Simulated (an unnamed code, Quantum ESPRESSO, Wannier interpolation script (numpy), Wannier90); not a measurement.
**Berry curvature and Hall response of FeCo**

Wanted: a Wannier model of FeCo with spin–orbit coupling, checked against the run, and its Hall response.

Program: the unnamed code. Level of theory: PBE, plane waves, spinors with spin–orbit coupling; Wannier interpolation. Results are calculated unless marked as measured.

Report form: the programs' logs are mostly left out.

### Step 1. Starting point

It takes space group Pm-3m (No. 221, cubic). Conventional cell: a = 2.857 Å, b = 2.857 Å, c = 2.857 Å, α = 90.00°, β = 90.00°, γ = 90.00°. Nearest to Fe lie 8 Co at 2.47 Å. Co has 8 Fe at 2.47 Å nearest. Farther neighbours are not listed.

The cell is taken from the Crystallography Open Database. 

### Step 2. SCF on spinors

Without spin–orbit coupling the anomalous Hall conductivity of a collinear magnet vanishes, so the run uses two-component states. It also sets the energy scale for the windows of the Wannier step. With the coupling on, the direction of the moments lowers the symmetry and decides which components may be finite. A path through the zone is solved too, as a test for the model.

Starting order: parallel moments, majority spin along (0.58, 0.58, 0.58).

Input file input.yaml:

```yaml
crystal:
  lattice:
    - [2.857, 0.0, 0.0]
    - [0.0, 2.857, 0.0]
    - [0.0, 0.0, 2.857]
  atoms:
    - { symbol: Fe, position: [0.5, 0.5, 0.5], spin: 2.8, spin_axis: [0.57735027, 0.57735027, 0.57735027] }
    - { symbol: Co, position: [0.0, 0.0, 0.0], spin: 1.8, spin_axis: [0.57735027, 0.57735027, 0.57735027] }
kpoints:
  mp_grid: { grid: [7, 7, 7] }
  band_path:
    path:
      - [0.0, 0.0, 0.0]
      - [0.0, 0.5, 0.0]
      - [0.5, 0.5, 0.0]
      - [0.0, 0.0, 0.0]
      - [0.5, 0.5, 0.5]
      - [0.0, 0.5, 0.0]
    npoints: 15
scf:
  occupations: { method: fermi_dirac, width: 0.05 }
  n_extra_bands: 21
  max_iter: 120
hamiltonian:
  xc: pbe
  pseudopotentials: { kind: nc_fr }
magnetization:
  noncollinear: true
  spin_orbit: true
basis:
  ecutwfc: 1040.0
output:
  write_bands: true
  eigenvalues: true
checkpoint:
  write: ck
```

On the command line:

```bash
$ dft run input.yaml --threads 4 --pin off --max-ram 8192MiB --backend cpu --events-out ev --progress --plain --runs-dir out
```

Elapsed: 28 s, on 4 threads of Arm Neoverse V2, shared host; peak memory 0.64 GiB; 1.9 min of CPU time.

Numbers from this step:

* Fermi energy: 18.41 eV
* magnetization: 4.552 μB

Spin moment about the atom, smooth weight 0.5 Å wide by atom:

```
atom  x (μB)  y (μB)  z (μB)  size
 Fe1    1.59    1.59    1.59  2.75
 Co2    1.03    1.03    1.03  1.79
```

The run ends ferromagnetic, in the typed pattern.

The cutoff lies under the one recommended for these potentials, to save time; total energies need not be converged at it.

### Step 3. Wannier functions

The dense sums are done on a tight-binding model made from this coarse mesh. The frozen window covers the Fermi energy, where the model has to be best; the outer window reaches high to give the trial orbitals states to project on.

Trial orbitals: Fe 4s, Fe 4p, Fe 3d, Co 4s, Co 4p and Co 3d (36 spinor functions). The windows are counted from the Fermi energy of the run before: outer to 48.0 eV above it, frozen to 3.0 eV.

input.yaml, the sections that differ from step 2:

```yaml
kpoints:
  mp_grid: { grid: [7, 7, 7] }
checkpoint:
  read: ck
  post_process_only: true
output:
  wannier:
    kmesh: [5, 5, 5]
    projections:
      - { species: Fe, l: s, shell: 4 }
      - { species: Fe, l: p, shell: 4 }
      - { species: Fe, l: d, shell: 3 }
      - { species: Co, l: s, shell: 4 }
      - { species: Co, l: p, shell: 4 }
      - { species: Co, l: d, shell: 3 }
    seedname: w
    disentanglement:
      window: [9.17, 66.41]
      frozen_window: [9.17, 21.41]
      conv_tol: 1.0e-07
      mix: 0.5
    minimise: true
    conv_tol: 1.0e-05
    max_iter: 1500
    write_tb: true
    ahc: { kmesh: [15, 15, 15], sigma_tolerance_s_per_cm: 50.0 }
# crystal, scf, hamiltonian, magnetization, basis: as in step 2
```

It took 72 s on 4 threads; peak memory 1.4 GiB.

This step gave:

```yaml
gauge_invariant_spread: 20.05 Å²
total_spread: 24.80 Å²
line_searches_of_the_spread: 33
subspace_iterations: 82
mean_miss_of_frozen_states_between_mesh_points: 0.004683 eV
```

w.ahc.toml

```text
mesh = [15, 15, 15]
sigma_tolerance_s_per_cm = 50.0
# the errors of sigma are of its sum over the zone: they say nothing of the Wannier model that is summed
dis_n_iter = 82
dis_converged = true
minimise_n_iter = 33
minimise_converged = true
minimise_end = "settled"
b_vectors_match_mmn = true
fermi_source = "both-meshes"

[[fermi]]
fermi_ev = 18.4117
sigma_source = "wannier-interpolation"
sigma_s_per_cm = [-135.0886, -144.2110, -118.3475]

[fermi.scan]
fermi_ev = 18.4117
bz_sum = "stratified"
sigma_s_per_cm = [-135.0886, -144.2110, -118.3475]
sigma_error_s_per_cm = [16.1707, 19.9699, 14.9440]
stratified_sigma_s_per_cm = [-135.0886, -144.2110, -118.3475]
stratified_standard_error_s_per_cm = [16.1707, 19.9699, 14.9440]
near_crossing_error_s_per_cm = 28.4226
filled_states_min_max = [16, 21]
cells_refined = 0

[fermi.scan.terms_ang2]
omega_bar = [-0.0008, -0.0008, -0.0008]
d_a = [0.0038, 0.0030, 0.0035]
d_d = [0.1264, 0.1359, 0.1107]
```

The run warns that some states missed the solver's threshold; the test on the path below shows whether that reached the model.

### Step 4. Sums over the zone

The Berry curvature peaks sharply where spin–orbit coupling splits states near the Fermi energy, so the sum is repeated on finer meshes, and a temperature smooths the occupation step.

A script picks the subspace from the projections, lowers the spread by a short descent, and takes spin and orbital operators from the orthonormalised projections. Pairs of states closer than 0.02 eV are damped in the spin and orbital sums (the key broadening serves the optics alone). Meshes are rounded to multiples of the Wannier mesh, and the results are averaged over the point group, which imposes its zeros and equalities. The tops of the windows are set anew from the energies on the Wannier mesh. Vectors are given as (σ_yz, σ_zx, σ_xy). The axis is that of the majority spin, which the programs print as a positive magnetization (up less down electrons); the magnetic moment of electrons points against their spin, so papers that count along it give the other sign.

Input file berry.in:

```
seed = w
model = projections
fermi_energy = 18.41392
temperature = 300
threads = 4
electrons = 17
moments = 1.586 1.586 1.586  1.032 1.032 1.032
meshes = 25 25 25  60 60 60  90 90 90
reduce_mesh = true
outer_window = 9.17 66.16
frozen_window = 9.17 21.41
subspace_iterations = 15
spread_steps = 150
start = atomic
broadening = 0.05
plane = -0.5 -0.5 -0.0  1 0 0  0 1 0
plane_points = 61
node_window = 0.2
node_mesh = 14
tight_binding_limit = true
bands_file = bands.tsv
path = 0 0 0  0 0.5 0  0.5 0.5 0  0 0 0  0.5 0.5 0.5  0 0.5 0
check_window = 1.5
```

On the command line:

```bash
$ python berry.py berry.in
```

Elapsed: 1.9 min, on 4 threads; peak memory 0.58 GiB; 6.4 min of CPU time.

The model follows the run's bands within 1.5 eV of the Fermi energy to 5.4 meV r.m.s. and 37 meV at worst, inside the 50 and 400 meV that were set as limits.

Wannier model against the run's bands. The electronic bands at the labelled points (eV, zero at the Fermi level of the self-consistent run; # counts the bands kept):

| point | #14 | #15 | #16 | #17 | #18 | #19 | #20 | #21 |
| --- | --- | --- | --- | --- | --- | --- | --- | --- |
| Γ | -1.13 | -1.10 | -1.06 | -1.02 | 0.82 | 0.82 | 1.52 | 1.55 |
| 0.47 of the way | -1.35 | -1.21 | -1.17 | -0.88 | 0.26 | 0.65 | 0.70 | 1.01 |
| X | -1.18 | -1.12 | -1.12 | -0.99 | -0.86 | -0.38 | -0.28 | -0.25 |
| 0.47 of the way | -1.65 | -1.36 | -1.33 | -0.68 | -0.55 | 0.13 | 0.20 | 1.06 |
| M | -0.82 | -0.29 | -0.29 | -0.29 | -0.28 | 0.51 | 0.56 | 0.84 |
| 0.47 of the way | -1.78 | -1.49 | -1.10 | -0.93 | 0.02 | 0.49 | 0.52 | 0.91 |
| Γ | -1.13 | -1.10 | -1.06 | -1.02 | 0.82 | 0.82 | 1.52 | 1.55 |
| 0.47 of the way | -1.89 | -1.60 | -1.60 | -1.35 | 0.73 | 0.78 | 0.93 | 0.95 |
| R | -2.02 | -1.99 | -1.99 | 0.59 | 0.59 | 1.56 | 1.56 | 8.07 |
| 0.53 of the way | -1.81 | -1.76 | -1.69 | 0.41 | 0.57 | 0.69 | 0.78 | 0.86 |
| X | -1.18 | -1.12 | -1.12 | -0.99 | -0.86 | -0.38 | -0.28 | -0.25 |

The same for DFT:

| point | #14 | #15 | #16 | #17 | #18 | #19 | #20 | #21 |
| --- | --- | --- | --- | --- | --- | --- | --- | --- |
| Γ | -1.13 | -1.10 | -1.06 | -1.02 | 0.82 | 0.82 | 1.52 | 1.55 |
| X | -1.19 | -1.12 | -1.12 | -1.00 | -0.87 | -0.38 | -0.28 | -0.25 |
| M | -0.82 | -0.31 | -0.31 | -0.29 | -0.29 | 0.51 | 0.57 | 0.83 |
| Γ | -1.13 | -1.10 | -1.06 | -1.02 | 0.82 | 0.82 | 1.52 | 1.55 |
| R | -2.01 | -1.97 | -1.97 | 0.61 | 0.61 | 1.58 | 1.58 | 7.38 |
| X | -1.19 | -1.12 | -1.12 | -1.00 | -0.87 | -0.38 | -0.28 | -0.25 |

On the meshes from coarse to fine the Hall conductivity along the spin axis at 300 K reads -272, -244 and -245 S/cm. The last step changes it by under 1 %.

T = 300 K, mesh [90, 90, 90]. Table of anomalous Hall conductivity, yz = zx = xy by shift of the Fermi energy, zero at the neutral filling:

```
shift of the Fermi energy (eV)  anomalous Hall conductivity, yz = zx = xy (S/cm)
                         -1.50                                               472
                         -1.40                                             -12.6
                         -1.30                                              -162
                         -1.20                                              -352
                         -1.10                                              -401
                         -1.00                                              -322
                         -0.90                                             -90.4
                         -0.80                                              -168
                         -0.65                                              -105
                         -0.55                                             -80.3
                         -0.45                                             -68.9
                         -0.35                                             -60.2
                         -0.25                                              -116
                         -0.15                                              -144
                         -0.05                                              -139
                          0.00                                              -142
                          0.05                                              -135
                          0.15                                               -39
                          0.25                                              57.7
                          0.35                                              -186
                          0.45                                              -482
                          0.55                                              -398
                          0.65                                              -192
                          0.80                                              43.2
                          0.90                                               177
                          1.00                                             -52.8
                          1.10                                              -171
                          1.20                                              -132
                          1.30                                             -50.8
                          1.40                                               190
                          1.50                                              29.5
```

Sign(Ω) log10(1 + |Ω|/Å²), Ω along x of the filled states over k along [1.0, 0.0, 0.0] and k along [0.0, 1.0, 0.0].

Ten even steps from '_' (-0.60) to '@' (1.11), each cell a mean:
```
++============--------====--------======--==============++++
==--============--..__....::----==##****++============++++==
----------------------==####----..::------================--
------------------====--::..::======::::------------======--
------------------::....::::----======------------------==--
----------------::....::::----------------------------------
----====----::::....::::----------------------------==------
========--........::----------------------------::::--------
====**++::__....::------------------------------__..--++====
++++++@@____..::------------------------------::....%%++++++
------==--__::--------------------------------::..::--------
--------::..::--------------------------------::__--==------
++++++%%....::------------------------------::..____@@++++++
====++--..__------------------------------::....__::++**====
--------::::----------------------------::........--========
------==----------------------------::::....::::----====----
----------------------------------::::....::----------------
--==------------------======----::::....::------------------
--======------------::::======::..::--====------------------
--================------::..----####==----------------------
==++++============++****##==----::....__..--============--==
++++==============--======--------====--------============++
```
Columns: k along [1.0, 0.0, 0.0] from -0.5 to 0.5; rows upwards: k along [0.0, 1.0, 0.0] from -0.5 to 0.5.

Touching points found near the Fermi energy:

```csv
k1,k2,k3,lower band of the model,E - EF (eV),Chern number (0: line or unresolved)
-0.3094,-0.1039,0,19,0.195,0
-0.1039,-0.3094,0,19,0.195,0
0,-0.3094,-0.1039,19,0.195,0
-0.3094,0,-0.1039,19,0.195,0
0,-0.1039,-0.3094,19,0.195,0
-0.1039,0,-0.3094,19,0.195,0
0.0624,0.0624,0.3582,19,0.107,0
0.0624,0.3582,0.0624,19,0.107,0
0.3582,0.0624,0.0624,19,0.107,0
-0.0092,0.0097,0.4434,20,-0.182,1
0.4434,-0.0092,0.0097,20,-0.182,1
-0.0092,0.4434,0.0097,20,-0.182,1
```

Lorentzian half width 0.05 eV; sound only where both levels lie in the frozen window. Interband conductivity against photon energy:

| photon energy (eV) | Re xx = Re yy = Re zz (S/cm) | Re yz = Re zx = Re xy (S/cm) | Im yz = Im zx = Im xy (S/cm) |
| --- | --- | --- | --- |
| 0.000 | 4336 | -107 | 0 |
| 0.200 | 2315 | -76 | -12 |
| 0.400 | 1061 | -67 | -12 |
| 0.600 | 969 | -39 | -3 |
| 0.800 | 2154 | -22 | 84 |
| 1.000 | 5298 | -250 | 62 |
| 1.200 | 3965 | -178 | -24 |
| 1.400 | 4291 | -182 | -36 |
| 1.600 | 5087 | -203 | -94 |
| 1.800 | 5766 | -177 | -132 |
| 2.000 | 6777 | -167 | -191 |
| 2.200 | 7893 | -95 | -242 |
| 2.400 | 9833 | 27 | -265 |
| 2.600 | 10120 | 99 | -115 |
| 2.800 | 9102 | 15 | -114 |
| 3.000 | 7790 | 44 | -102 |
| 3.200 | 7074 | 44 | -97 |
| 3.400 | 6376 | 64 | -84 |
| 3.600 | 5539 | 59 | -70 |
| 3.800 | 4452 | 54 | -55 |
| 4.000 | 3845 | 51 | -46 |
| 4.200 | 3352 | 47 | -39 |
| 4.400 | 3144 | 36 | -40 |
| 4.600 | 2889 | 42 | -43 |
| 4.800 | 2561 | 43 | -38 |
| 5.000 | 2546 | 43 | -35 |
| 5.200 | 2737 | 43 | -34 |
| 5.400 | 2750 | 47 | -32 |
| 5.600 | 2705 | 55 | -22 |
| 5.800 | 2570 | 53 | -22 |
| 6.000 | 2584 | 64 | -16 |

### Step 5. A second gauge

The Hall conductivity doesn't hang on the choice of functions if both span the same states, so a second set is a check.

Input file berry.in:

```
seed = w
model = tb_file
fermi_energy = 18.41392
temperature = 300
threads = 4
electrons = 17
moments = 1.586 1.586 1.586  1.032 1.032 1.032
meshes = 25 25 25  60 60 60
all_quantities = false
reduce_mesh = true
bands_file = bands.tsv
path = 0 0 0  0 0.5 0  0.5 0.5 0  0 0 0  0.5 0.5 0.5  0 0.5 0
check_window = 1.5
```

On the command line:

```bash
$ python berry.py berry.in
```

The job ended after 13 s (4 threads; peak memory 0.41 GiB; 43 s of CPU time).

Read from the output:

```yaml
miss_along_the_path_near_the_fermi_energy_r_m_s: 0.008198 eV
total_spread: 24.80 Å²
```

On the same mesh the Hall value goes from -244 to -243 S/cm, a change of 0.52 %, so on this mesh it hardly hangs on this choice. The Nernst value goes from -0.074 to 0.14 A/(m K).

### Step 6. Size in conductance quanta

The volume an atom is 11.66 Å³, and its cube root, d = 2.27 Å, serves as a length scale. One conductance quantum over that length gives (e²/h)/d = 3.874×10⁻⁵ S / 2.27×10⁻⁸ cm = 1707 S/cm. The computed -245 S/cm is -0.14 of that. For a sample with a resistivity of 50 μΩ cm (σ = 2×10⁴ S/cm, a value assumed for the example) the Hall angle would be -245/20000 = -1.2 %.

### Step 7. What came out

| Quantity | Value |
| --- | --- |
| state | ferromagnetic |
| anomalous Hall conductivity at 300 K (yz, zx, xy) | -141, -141, -141 S/cm |
| anomalous Nernst conductivity at 300 K | -0.01, -0.01, -0.01 A/(m K), in doubt |
| Wannier functions | 36, miss along the path 5.4 meV r.m.s. near the Fermi energy |

In words: At 300 K the intrinsic Hall conductivity along the spin axis is -245 S/cm. Two sets of Wannier functions give Hall values 0.52 % apart on the same mesh. In doubt: the Nernst value (on a common mesh another Wannier model of this state gives 0.0827 against -0.043 for one component). A shift of the Fermi energy by ±0.1 eV moves the largest component between -144 and -102 S/cm. Leaving out the off-diagonal position elements (the tight-binding limit) moves the Hall vector by 1.6 %. The curvature on the map reaches about 48 Å². The search found 3 touching points with a Chern number within 0.2 eV of the Fermi energy; their charges sum to +3, so the list is not whole. The program's own scan, at 0 K and at its own Fermi energy (-8 meV from the script's), gives (-135, -144, -118) S/cm (its stated error, up to 20, counts the sum alone), 28 S/cm from the script's 0 K value on the finest mesh. The script's fixed mesh converges poorly at 0 K, and the two use different Wannier functions. No headline spin Hall value is taken, since the listed components don't have their spin along these moments. Only the intrinsic part is computed; wherever there are carriers, scattering adds side-jump and skew parts of either sign. The typed magnetic state was kept; it was not shown to be the lowest, and a real sample may order otherwise.

[Logs and program files are shortened in this print: banners, set-up blocks, solver, clock and traceback lines can be left out without a mark of their own.]

[Logs are printed without paths, hosts, clocks, repeated set-up lines and the standing remarks that a program may print on its own settings, such as how far it seeks lower states.]

[Hosts, paths, dates, database ids (printed as entryN), source tags and the programs' standing remarks are cut or masked in the printed files.]

[Where a cell is said to come from a database of computed structures, the database is the Materials Project.]

[Lattice constants of own cells that a recipe calls measured were typed without a cited source.]

[This study's Quantum ESPRESSO runs used version 7.5.]
